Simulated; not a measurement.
# K3Mg2Cl7 (I4/mmm) as a reference phase

Wanted: K3Mg2Cl7 (I4/mmm) at rest, in the settings of the defect cells.

Program: an electronic-structure code. Level of theory: plane-wave PAW DFT, PBEsol; relaxation of a reference phase for chemical potentials; PAW set soft_1. Results are calculated unless marked as measured.

## 1. The starting structure

It takes space group I4/mmm (No. 139, tetragonal). Conventional cell: a = 4.952 Å, b = 4.952 Å, c = 25.363 Å, α = 90.00°, β = 90.00°, γ = 90.00°. Nearest to K lie 9 Cl at 3.08 to 3.52 Å. Nearest to K lie 12 Cl at 3.47 to 3.50 Å. Nearest to Mg lie 6 Cl at 2.46 to 2.52 Å. Cl has 2 Mg at 2.48 Å and 4 K at 3.30 to 3.47 Å nearest. Nearest to Cl lie 1 Mg at 2.46 Å and 5 K at 3.08 to 3.52 Å. Nearest to Cl lie 2 Mg at 2.52 Å and 4 K at 3.50 Å. Farther neighbours and most contacts between anions are not listed.

## 2. Reference phase

Cell and atoms are relaxed together, until forces and stress fall under their thresholds.

pbesol/input.yaml

```yaml
crystal:
  lattice:
    - [-2.4759026, 2.4759026, 12.6815597]
    - [2.4759026, -2.4759026, 12.6815597]
    - [2.4759026, 2.4759026, -12.6815597]
  atoms:
    - { symbol: K, position: [0.3179921, 0.3179921, 0.0] }
    - { symbol: K, position: [0.6820079, 0.6820079, 0.0] }
    - { symbol: K, position: [0.5, 0.5, 0.0] }
    - { symbol: Mg, position: [0.09932785, 0.09932785, 0.0] }
    - { symbol: Mg, position: [0.90067215, 0.90067215, 0.0] }
    - { symbol: Cl, position: [0.5957914, 0.0957914, 0.5] }
    - { symbol: Cl, position: [0.4042086, 0.9042086, 0.5] }
    - { symbol: Cl, position: [0.0957914, 0.5957914, 0.5] }
    - { symbol: Cl, position: [0.9042086, 0.4042086, 0.5] }
    - { symbol: Cl, position: [0.19637481, 0.19637481, 0.0] }
    - { symbol: Cl, position: [0.80362519, 0.80362519, 0.0] }
    - { symbol: Cl, position: [0.0, 0.0, 0.0] }
basis:
  ecutwfc: 420
  xc_grid: 2
hamiltonian:
  xc: pbesol
  pseudopotentials: { kind: paw, paw: { folder: soft_1 }, xc_functional: pbe }
kpoints:
  mp_grid: { grid: [8, 8, 8] }
scf:
  occupations: { method: fermi_dirac, width: 0.01 }
  max_iter: 150
output:
  forces: true
  stress: true
relax:
  f_tol: 0.01
  max_steps: 60
  cell: {}
checkpoint:
  write: "../pbesol.run"
  compress: false
  write_wavefunctions: false
  write_every: 100000
```

The run is started by

```bash
$ dft run input.yaml --threads 4 --pin off --max-ram 7536MiB --backend cpu --events-out ev --progress --plain --runs-dir out
```

Numbers of over 12 decimals in the logs are rounded to 6 here.

Log:

```text
[... repeated set-up lines and file paths are left out, and long positions are rounded to six places ...]
basis.fft_grid_basis auto: the FFT boxes are laid along the combinations [[1, 0, 1], [0, 1, 1], [0, 0, 1]] of the cell's own vectors, 4.952, 4.952 and 13.156 Å long. The dense box has 36×36×90 points. [...]
Engine: dft, aarch64-unknown-linux-gnu
Pseudopotentials: kind: paw
Pseudopotential: K, paw, valence charge 9, recommended cutoff 420 eV (normal), soft_1/K.paw
Pseudopotential: Mg, paw, valence charge 10, recommended cutoff 420 eV (normal), soft_1/Mg.paw
Pseudopotential: Cl, paw, valence charge 7, recommended cutoff 420 eV (normal), soft_1/Cl.paw
Functional definition: PBEsol
  exchange = pbesol_x
  correlation = pbesol_c
Crystal: 12 atoms, lattice volume = 310.957 Å³
Basis set: ecut = 420 eV, 6079 PW (Γ), FFT grids on a1+a3, a2+a3, a3, exchange–correlation on 72×72×180 points (8 copies of the dense FFT grid, shifted against one another)
Bands: 60, of which v1, the nominal top of the filled ones, is band 48 counted from 1 (47 counted from 0)
Symmetry: 16 space group operations
Space group: I4/mmm (ITA 139), of the structure as read, at distance tolerance 6.8e-5 Å
k-points: 59 of 512
Non-local potential: K, projectors of the file, l = 0: 3, l = 1: 2, l = 2: 2
Non-local potential: Mg, projectors of the file, l = 0: 3, l = 1: 2, l = 2: 1
Non-local potential: Cl, projectors of the file, l = 0: 2, l = 1: 2, l = 2: 1
PAW form: soft (Blöchl's): semilocal exchange-correlation on the pseudo side does not see the compensation charge
PAW frozen core: K, regenerated for the run's functional, and the local potential with it (the file was generated under x = pbe(κ = 0.804, μ = 0.219515), c = pbe(β = 0.066725))
PAW frozen core: Mg, regenerated for the run's functional, and the local potential with it (the file was generated under x = pbe(κ = 0.804, μ = 0.219515), c = pbe(β = 0.066725))
PAW frozen core: Cl, regenerated for the run's functional, and the local potential with it (the file was generated under x = pbe(κ = 0.804, μ = 0.219515), c = pbe(β = 0.066725))
PAW one-centre angular grid: K, 110 points (default); XC on 64 Gauss nodes
PAW one-centre angular grid: Mg, 110 points (default); XC on 64 Gauss nodes
PAW one-centre angular grid: Cl, 110 points (default); XC on 64 Gauss nodes
Initial density: superposition of atomic densities (chi_scale 0.1, normalization cell, long waves kept (reshape's long-wave potential 0.51 eV rms))
Initial wavefunctions: pseudopotential atomic-orbital guess
Functional: x = pbesol(κ = 0.804, μ = 0.123457), c = pbesol(β = 0.046)
SCF iter   1: F=—  HF=-15825.011225 eV  |F-HF|=—  |Δ(HF+E_count)|=         —  Δρ=4.58e-2  dr2=9.91e0  ethr=3.10e-3  ⟨swp⟩=11.2  Hψ=20068  notcnv=0  defer=27
preconditioner: auto → Resta (q_TF=auto, 2.243 Å⁻¹)  ε∞=3.0  [insulator: Δε(μ)=2.907 eV  Ē_g=12.931 eV  σ=0.010 eV  W_gap=1.00  n_scr=60 (ndim 8)  ℏωp=18.1 eV  f_vac=0.020  D(μ)=0.00/eV (n_scr^D=0)  ε∞_Penn≈3.0]
SCF iter   2: F=—  HF=-15821.549617 eV  |F-HF|=—  |Δ(HF+E_count)|=    3.46e0  Δρ=1.74e-2  dr2=1.69e0  ethr=3.10e-3  ⟨swp⟩=4.6  Hψ=7719  notcnv=0  defer=390
SCF iter   3: F=—  HF=-15820.908192 eV  |F-HF|=—  |Δ(HF+E_count)|=   6.41e-1  Δρ=5.74e-3  dr2=1.48e-1  ethr=1.76e-3  ⟨swp⟩=5.6  Hψ=6630  notcnv=0  defer=392
SCF iter   4: F=—  HF=-15820.880400 eV  |F-HF|=—  |Δ(HF+E_count)|=   2.78e-2  Δρ=1.11e-3  dr2=4.78e-3  ethr=1.54e-4  ⟨swp⟩=5.1  Hψ=6879  notcnv=0  defer=395
SCF iter   5: F=—  HF=-15820.882132 eV  |F-HF|=—  |Δ(HF+E_count)|=   1.73e-3  Δρ=3.13e-4  dr2=3.94e-4  ethr=4.98e-6  ⟨swp⟩=4.0  Hψ=6056  notcnv=0  defer=395
SCF iter   6: F=—  HF=-15820.882702 eV  |F-HF|=—  |Δ(HF+E_count)|=   5.70e-4  Δρ=6.62e-5  dr2=2.28e-5  ethr=4.10e-7  ⟨swp⟩=2.9  Hψ=5742  notcnv=0  defer=394
SCF iter   7: F=—  HF=-15820.882853 eV  |F-HF|=—  |Δ(HF+E_count)|=   1.51e-4  Δρ=2.58e-5  dr2=2.74e-6  ethr=2.38e-8  ⟨swp⟩=2.0  Hψ=5622  notcnv=0  defer=394
SCF iter   8: F=—  HF=-15820.882858 eV  |F-HF|=—  |Δ(HF+E_count)|=   5.56e-6  Δρ=6.75e-6  dr2=2.62e-7  ethr=2.86e-9  ⟨swp⟩=2.0  Hψ=5446  notcnv=0  defer=394
SCF iter   9: F=-15820.882859 eV  HF=-15820.882859 eV  |F-HF|=1.63e-8  |Δ(HF+E_count)|=   5.01e-7  Δρ=1.77e-6  dr2=1.08e-8  ethr=1.04e-10  ⟨swp⟩=5.0  Hψ=12898  notcnv=0
SCF 1 converged in 9 iterations: F = -15820.882859 eV  dr2 = 1.08e-8
  greatest PAW one-centre occupation: 1.000 electrons in one spin orbital (limit 2), on the Mg atom at site 4 (counted from 0), in its partial waves of l = 0
relax step   1: F+E_penalty+E_count = -15820.88285861 eV  Δ(F+E_penalty+E_count) = +0.000e0 eV  max|allowed force component| = 7.038e-2 eV/Å  Δτ_max = 0.0000 Å  P = -0.340 GPa  Ω = 310.957 Å³  (9 SCF iters, dr2 threshold 1.00e-7 eV, accepted)
[... the SCF cycles and remarks between the steps are left out from here to the last step ...]
relax step   2: F+E_penalty+E_count = -15820.88662080 eV  Δ(F+E_penalty+E_count) = -3.762e-3 eV  max|allowed force component| = 2.568e-2 eV/Å  Δτ_max = 0.0058 Å  P = -0.135 GPa  Ω = 308.939 Å³  energy of the carried Pulay correction = +5.698e-5 eV  (4 SCF iters, dr2 threshold 4.86e-7 eV, accepted)
relax step   3: F+E_penalty+E_count = -15820.88751673 eV  Δ(F+E_penalty+E_count) = -8.959e-4 eV  max|allowed force component| = 1.325e-2 eV/Å  Δτ_max = 0.0081 Å  P = +0.014 GPa  Ω = 307.310 Å³  energy of the carried Pulay correction = +1.033e-4 eV  (5 SCF iters, dr2 threshold 8.44e-8 eV, accepted)
relax step   4: F+E_penalty+E_count = -15820.88755361 eV  Δ(F+E_penalty+E_count) = -3.688e-5 eV  max|allowed force component| = 2.029e-3 eV/Å  Δτ_max = 0.0022 Å  P = +0.008 GPa  Ω = 307.438 Å³  energy of the carried Pulay correction = +9.960e-5 eV  (5 SCF iters, dr2 threshold 1.10e-8 eV, accepted)
Initial wavefunctions: pseudopotential atomic-orbital guess (no wavefunctions were taken with the density)
iter 1 solved again at ethr=9.15e-7 eV; its pass at ethr=3.10e-3 eV (dr2=8.78e-4 eV) is discarded
SCF iter   1: F=—  HF=-15820.887333 eV  |F-HF|=—  |Δ(HF+E_count)|=         —  Δρ=5.66e-6  dr2=3.22e-8  ethr=9.15e-7  ⟨swp⟩=6.1  Hψ=30032  notcnv=0  defer=7
eigensolver tolerance schedule: the retry pair's looser diagonalisation over-reported the residual by 27298.06 of it (diagonalisation noise at an unbounded share of the residual, at the tolerance the schedule requests for it); [...]
SCF iter   2: F=—  HF=-15820.887454 eV  |F-HF|=—  |Δ(HF+E_count)|=   1.20e-4  Δρ=3.53e-6  dr2=1.54e-8  ethr=3.35e-11  ⟨swp⟩=4.0  Hψ=10147  notcnv=0  defer=7
SCF iter   3: F=—  HF=-15820.887454 eV  |F-HF|=—  |Δ(HF+E_count)|=   4.30e-9  Δρ=2.24e-6  dr2=4.74e-9  ethr=1.61e-11  ⟨swp⟩=2.5  Hψ=5181  notcnv=0  defer=7
SCF iter   4: F=—  HF=-15820.887454 eV  |F-HF|=—  |Δ(HF+E_count)|=   6.75e-9  Δρ=2.89e-7  dr2=2.94e-10  ethr=4.93e-12  ⟨swp⟩=2.0  Hψ=5782  notcnv=0  defer=7
SCF iter   5: F=-15820.887454 eV  HF=-15820.887454 eV  |F-HF|=5.46e-12  |Δ(HF+E_count)|=  8.19e-11  Δρ=1.39e-7  dr2=5.98e-11  ethr=1.00e-12  ⟨swp⟩=4.0  Hψ=11704  notcnv=0
SCF 5 converged in 5 iterations: F = -15820.887454 eV  dr2 = 5.98e-11
relax step   5: F+E_penalty+E_count = -15820.88745358 eV  Δ(F+E_penalty+E_count) = +1.000e-4 eV  max|allowed force component| = 2.033e-3 eV/Å  Δτ_max = 0.0000 Å  P = +0.008 GPa  Ω = 307.438 Å³  stress off target by 9.84e-3 GPa  SCF on the basis re-selected at this cell (its energy is not comparable with the rows above)  (5 SCF iters)
basis re-selected at this cell: Δ(F+E_penalty+E_count) = +1.000e-4 eV, ΔP = -0.000 GPa vs the last step (what re-selecting the basis moved, of the pressure what is left beyond the Pulay correction that the steps carried, after the strain that the cell walked [...]
SCF converged after 5 iterations
Free energy (F): -15820.887454 eV
Harris-Foulkes:  -15820.887454 eV  (|F-HF|=5.46e-12)
Internal energy: -15820.887454 eV  (E = F + TS)
E sigma→0 (E₀):  -15820.887454 eV
Fermi energy:    4.451376 eV
--- Per-component energies (eV) ---
  E_band       = -1186.467033
  E_kinetic    = 1978.392125
  E_local      = -7656.828316  (includes V_loc(G=0)·N_el)
  E_nonlocal   = 652.690538
  E_hartree    = 2708.309050
  E_xc         = -1202.523764
  E_vxc        = -1378.232269  (∫ρ·V_xc dr)
  E_paw        = -7358.715140  (= ΣΔE_a)
  E_vpaw       = -199.107503  (= ΣTr[D̂ρ^β])
  E_aug_tail   = 0.000517  (compensation charges beyond the density's cutoff)
  E_ewald      = -4943.202870
  E_core_change = 0.990406  (= ΣΔE_core)
  E_smearing   = -0.000000  (= −TS)
  E_closure    = 0.000000  (closes the sum)
  Σ components = -15820.887454   (vs F -15820.887454, Δ=0.00e0)
--- Forces (eV/Å), atoms counted from 1 ---
  atom   1  K      0.00000000     0.00000000     0.00203333
  atom   2  K      0.00000000    -0.00000000    -0.00203333
  atom   3  K      0.00000000     0.00000000    -0.00000000
  atom   4  Mg     0.00000000    -0.00000000     0.00172319
  atom   5  Mg     0.00000000     0.00000000    -0.00172319
  atom   6  Cl     0.00000000     0.00000000    -0.00063191
  atom   7  Cl     0.00000000     0.00000000     0.00063191
  atom   8  Cl    -0.00000000     0.00000000    -0.00063191
  atom   9  Cl    -0.00000000     0.00000000     0.00063191
  atom  10  Cl     0.00000000     0.00000000     0.00132045
  atom  11  Cl     0.00000000     0.00000000    -0.00132045
  atom  12  Cl    -0.00000000     0.00000000     0.00000000
  max |Σ_I F_I| component: 8.67e-19 eV/Å
--- Stress (GPa, compression-positive) ---
        0.009836       0.000000       0.000000
        0.000000       0.009836       0.000000
        0.000000       0.000000       0.003188
  P = ⅓ Tr σ = 0.0076 GPa (0.076 kbar)
--- Relaxed structure (4 steps of the walk, 4 accepted, 1 SCFs on fresh bases) ---
  F+E_penalty+E_count = -15820.88745358 eV   max|allowed force component| = 2.033e-3 eV/Å   (the final SCF, on the basis selected at the relaxed cell)
  cell:  # Å, volume = 307.4385 Å³
    - [-2.468872, 2.468872, 12.609594]
    - [2.468872, -2.468872, 12.609594]
    - [2.468872, 2.468872, -12.609594]
  atoms:
    - { symbol: K, position: [0.318199, 0.318199, 0] }
    - { symbol: K, position: [0.681801, 0.681801, 0] }
    - { symbol: K, position: [0.5, 0.5, 0] }
    - { symbol: Mg, position: [0.099708, 0.099708, 0] }
    - { symbol: Mg, position: [0.900292, 0.900292, 0] }
    - { symbol: Cl, position: [0.596128, 0.096128, 0.5] }
    - { symbol: Cl, position: [0.403872, 0.903872, 0.500000] }
    - { symbol: Cl, position: [0.096128, 0.596128, 0.5] }
    - { symbol: Cl, position: [0.903872, 0.403872, 0.500000] }
    - { symbol: Cl, position: [0.196503, 0.196503, 0] }
    - { symbol: Cl, position: [0.803497, 0.803497, 0] }
    - { symbol: Cl, position: [0, 0, 0] }
```

Run time: 60 s. Hardware: 4 threads of Arm Neoverse V2, shared host; peak memory 1.2 GiB; 3.9 min of CPU time.

Step by step:

| step | energy less that of the first step (eV) | largest force component (eV/Å) | pressure (GPa) | volume (Å³) |
| --- | --- | --- | --- | --- |
| 1 | 0.0000 | 0.0704 | -0.34 | 310.96 |
| 2 | -0.0038 | 0.0257 | -0.13 | 308.94 |
| 3 | -0.0047 | 0.0132 | 0.01 | 307.31 |
| 4 | -0.0047 | 0.0020 | 0.01 | 307.44 |
| 5* | -0.0046 | 0.0020 | 0.01 | 307.44 |

Relaxation steps marked * repeat the geometry before them on a plane-wave basis chosen anew for their cell, so energy and pressure can jump there.

Forces are held to the 16 operations that the run works with; a distortion that breaks them can't arise in this run.

| conventional cell, symmetrised | before | after | change |
| --- | --- | --- | --- |
| a (Å) | 4.952 | 4.938 | -0.3 % |
| b (Å) | 4.952 | 4.938 | -0.3 % |
| c (Å) | 25.363 | 25.219 | -0.6 % |
| volume (Å³/atom) | 25.91 | 25.62 | -1.1 % |

Final coordinates:

```xyz
12
Lattice="-2.4689 2.4689 12.6096 2.4689 -2.4689 12.6096 2.4689 2.4689 -12.6096" Properties=species:S:1:pos:R:3 pbc="T T T"
K     0.0000    0.0000    8.0247
K     0.0000    0.0000   17.1945
K     0.0000    0.0000   12.6096
Mg    0.0000    0.0000    2.5145
Mg    0.0000    0.0000   22.7046
Cl    0.0000    2.4689    2.4243
Cl    2.4689    0.0000   10.1853
Cl    2.4689    0.0000    2.4243
Cl    0.0000    2.4689   10.1853
Cl    0.0000    0.0000    4.9556
Cl    0.0000    0.0000   20.2635
Cl    0.0000    0.0000    0.0000
```

Numbers from this step:

```yaml
energy_per_atom_on_the_program_s_zero: -1318.4073 eV
```

The relaxation ends with a largest force component of 0.0020 eV/Å and a pressure of 0.01 GPa.

## 3. What came out

```yaml
formation_energy_from_k_bcc_mg_hcp_and_cl_cl2_molecule: -1.975 eV/atom
volume_per_atom_start_and_end: 25.91 and 25.62 Å³
cell_vectors_at_the_end_lengths: 13.084, 13.084, 13.084 Å
```

In words: The cell shrank by 1.1 % in volume. From the first step to the last the energy fell by 0.005 eV, across changes of basis, and the largest move was 0.010 Å (Mg4 and 1 other atom alike). The energy per atom is on the program's own zero and has a meaning only in differences between runs alike.

[Logs are printed without paths, hosts, clocks, repeated set-up lines and the standing remarks that a program may print on its own settings, such as how far it seeks lower states.]

[Elemental Th, Pa, Ac and Ra were run at their measured lattice, without relaxation.]

[Hosts, paths, dates, database ids (printed as entryN), source tags and the programs' standing remarks are cut or masked in the printed files.]
